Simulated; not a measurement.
# Collinear magnetic orders of EuMn2Ge2, part 2 of 2

Aim: find out whether EuMn2Ge2 carries moments, and which collinear order costs least.

Plane-wave spin-polarised DFT; first run at LDA with U = 6 eV on Eu f; each input names its own settings.

So far. Step 2 (Order 1, typed as ferro +++): The run ends ferromagnetic, with moments up to 6.79 μB. Step 3 (Start 2: ferri ++−): The run ends ferrimagnetic, with moments up to 6.82 μB, 2.57 meV an atom above the first run in free energy.

**5. Start 4: antiferro q=(0,0,1/2) +−+−+−**

Level of this step: LDA with U = 6 eV on Eu f; plane-wave spin-polarised DFT, collinear, default PAW files, self-consistent single point.

This order needs a doubled cell of 10 atoms.

Contents of input.yaml:

```yaml
crystal:
  lattice:
    - [-1.959664, 1.959664, 5.076672]
    - [1.959664, -1.959664, 5.076672]
    - [3.919328, 3.919328, -10.153344]
  atoms:
    - { symbol: Eu, position: [0.0, 0.0, 0.0], spin: 7.0 }
    - { symbol: Eu, position: [0.0, 0.0, 0.5], spin: -7.0 }
    - { symbol: Mn, position: [0.75, 0.25, 0.25], spin: 3.5 }
    - { symbol: Mn, position: [0.75, 0.25, 0.75], spin: -3.5 }
    - { symbol: Mn, position: [0.25, 0.75, 0.25], spin: 3.5 }
    - { symbol: Mn, position: [0.25, 0.75, 0.75], spin: -3.5 }
    - { symbol: Ge, position: [0.37502, 0.37502, 0.0] }
    - { symbol: Ge, position: [0.37502, 0.37502, 0.5] }
    - { symbol: Ge, position: [0.62498, 0.62498, 0.0] }
    - { symbol: Ge, position: [0.62498, 0.62498, 0.5] }
magnetization:
  spin_polarized: true
kpoints:
  mp_grid: { grid: [16, 16, 8] }
hamiltonian:
  xc: lda
  hubbard:
    sites: [{ species: Eu, l: f, u_eff: 6.0 }]
    projectors: ortho-atomic
scf:
  occupations: { method: fermi_dirac, width: 0.05 }
  lower_state_search: "off"
checkpoint:
  write: ground.run
  compress: false
  write_wavefunctions: false
  write_every: 100000
```

Started as:

```console
dft run input.yaml --threads 4 --pin off --max-ram 8192MiB --backend cpu --events-out ev --progress --plain --runs-dir out
```

Numbers of over 12 decimals in the logs are rounded to 6 here.

What it wrote:

```text
basis.fft_grid_basis auto: the FFT boxes are laid along the combinations [[1, 1, 1], [0, 1, 0], [-1, 1, 0]] of the cell's own vectors, 5.543, 5.784 and 5.543 Å long. The dense box has 40×40×40 points. Along the cell's own vectors, as sized, it would have 40×40×80, 2.00 times as many. basis.fft_grid_basis: typed keeps the cell's own vectors: state it where this run's energies or levels are differenced outside the engine with another run's, or held beside a run that keeps those vectors.
Engine: dft, aarch64-unknown-linux-gnu
Pseudopotentials: kind: paw
[...]
SCF iter  16: F=—  HF=-49360.982616 eV  |F-HF|=—  |Δ(HF+E_count)|=   1.58e-2  Δρ=2.31e-3 (↑2.31e-3 ↓2.31e-3)  dr2=7.81e-4  dr2_m=7.42e-3  M=0.000 μB ∫|m|=20.947 μB  β_m=0.48  ethr=2.72e-7  ⟨swp⟩=3.0  Hψ=85571  notcnv=0  defer=6937
SCF iter  17: F=—  HF=-49360.987066 eV  |F-HF|=—  |Δ(HF+E_count)|=   4.45e-3  Δρ=4.82e-4 (↑4.82e-4 ↓4.82e-4)  dr2=4.49e-4  dr2_m=2.12e-4  M=0.000 μB ∫|m|=20.547 μB  β_m=0.42  ethr=2.72e-7  ⟨swp⟩=2.9  Hψ=76236  notcnv=0  defer=6961
SCF iter  18: F=—  HF=-49360.987029 eV  |F-HF|=—  |Δ(HF+E_count)|=   3.70e-5  Δρ=1.68e-4 (↑1.68e-4 ↓1.68e-4)  dr2=7.99e-5  dr2_m=2.69e-5  M=0.000 μB ∫|m|=20.524 μB  β_m=0.71  ethr=2.72e-7  ⟨swp⟩=2.0  Hψ=44708  notcnv=0  defer=6961
```

It took 6.5 min on 4 threads of Arm Neoverse V1, shared host; peak memory 6.2 GiB.

Residual by cycle:

cycle, log10 residual and a bar from the least value:
```
        1        0.8 ##############################
        3        0.0 #########################
        4        0.0 #########################
        6       -1.6 ###############
        7       -1.4 ################
        9       -2.3 ###########
       10       -2.1 ############
       12       -3.4 ####
       13       -3.2 ######
       15       -0.9 ####################
       16       -3.1 ######
       18       -4.1
```

The run was cut off at its time limit.

After 18 cycles the residual stands at 8.0e-5.

**6. Run 5 (antiferro q=(0,0,1/2) +−+−−+)**

The cell is doubled to 10 atoms to hold this order.

input.yaml: that of step 5 with these lines changed.

```diff
@@ -10,4 +10,4 @@
     - { symbol: Mn, position: [0.75, 0.25, 0.75], spin: -3.5 }
-    - { symbol: Mn, position: [0.25, 0.75, 0.25], spin: 3.5 }
-    - { symbol: Mn, position: [0.25, 0.75, 0.75], spin: -3.5 }
+    - { symbol: Mn, position: [0.25, 0.75, 0.25], spin: -3.5 }
+    - { symbol: Mn, position: [0.25, 0.75, 0.75], spin: 3.5 }
     - { symbol: Ge, position: [0.37502, 0.37502, 0.0] }
```

What it wrote:

```text
basis.fft_grid_basis auto: the FFT boxes are laid along the combinations [[1, 1, 1], [0, 1, 0], [-1, 1, 0]] of the cell's own vectors, 5.543, 5.784 and 5.543 Å long. The dense box has 40×40×40 points. Along the cell's own vectors, as sized, it would have 40×40×80, 2.00 times as many. basis.fft_grid_basis: typed keeps the cell's own vectors: state it where this run's energies or levels are differenced outside the engine with another run's, or held beside a run that keeps those vectors.
Engine: dft, aarch64-unknown-linux-gnu
Pseudopotentials: kind: paw
[...]
with nothing else changed it takes a maximum of at least 9.20 GiB, with nothing to spare, and 10.12 GiB leaves up to a tenth: --max-ram 10.12GiB where that set the maximum, else more of the term that did, and with no share typed, where 10.12 GiB is over 0.88 of the host's memory or its container's limit, a share of 0.88 or more that holds the maximum too (--max-ram-frac F), where one does; The budget is ten elevenths [...]
```

The job ended after 16 s (4 threads; peak memory 3.3 GiB).

The program refused the input before any cycle.

The program's message: “Error: memory limit exceeded: the `cold-start seed` phase needs 9.20 GiB against the run's memory maximum of 8.00 GiB; largest carriers: wavefunctions 5.70 GiB, hubbard atomic tables 2.93 GiB, unmodel …”

The program's reason: memory limit exceeded: the `cold-start seed` phase needs 9.20 GiB against the run's memory maximum of 8.00 GiB.

**7. Ranking**

Lowest of the starts tried; no proof of the ground state. Ranking, by row:

```csv
typed order,final state,order kept,energy over the lowest (meV an atom),energy (meV a magnetic atom),largest moment (μB),net moment (μB a cell),atoms
ferro +++,ferromagnetic,yes,0,0,6.786,10.36,5
ferri ++-,ferrimagnetic,yes,2.569,4.281,6.822,6.795,5
```

**8. Outcome**

| Item | Value |
| --- | --- |
| lowest state found | ferromagnetic (typed ferro +++) |
| largest site moment in that state | 6.79 μB |
| net moment a cell in that state | 10.4 μB |
| next state | ferrimagnetic, 4.28 meV a magnetic atom higher |

Of the runs that finished, the ferromagnetic state from the start «ferro +++» lies lowest, with moments up to 6.79 μB, 4.3 meV a magnetic atom below the next, a ferrimagnetic state. Not in the ranking, since the run did not finish: «antiferro q=(0,1/2,0) +−+−−+», «antiferro q=(0,0,1/2) +−+−+−» and «antiferro q=(0,0,1/2) +−+−−+». These are free energies at a smearing of 0.05 eV; extrapolated to zero width the step to the next state is 5.54 meV a magnetic atom.

To bear in mind: Only free energies at a smearing of 0.05 eV are compared; with states at the Fermi level the differences shift at zero width. Only 2 distinct end states were reached, which is no proof of the ground state: further patterns and wavevectors are not in the ranking. The cell is a computed entry of a database, at its computed volume; whether it is the phase that this substance takes at low temperature was not checked, so the results belong to this structure alone. The program's own search for lower states was off in the run that this rests on. The 4f shell is half filled, so it carries no orbital moment to first order.

[Logs and program files are shortened in this print: banners, set-up blocks, solver, clock and traceback lines can be left out without a mark of their own.]

[Logs are printed without paths, hosts, clocks, repeated set-up lines and the standing remarks that a program may print on its own settings, such as how far it seeks lower states.]

[Hosts, paths, dates, database ids (printed as entryN), source tags and the programs' standing remarks are cut or masked in the printed files.]

[Where a cell is said to come from a database of computed structures, the database is the Materials Project.]
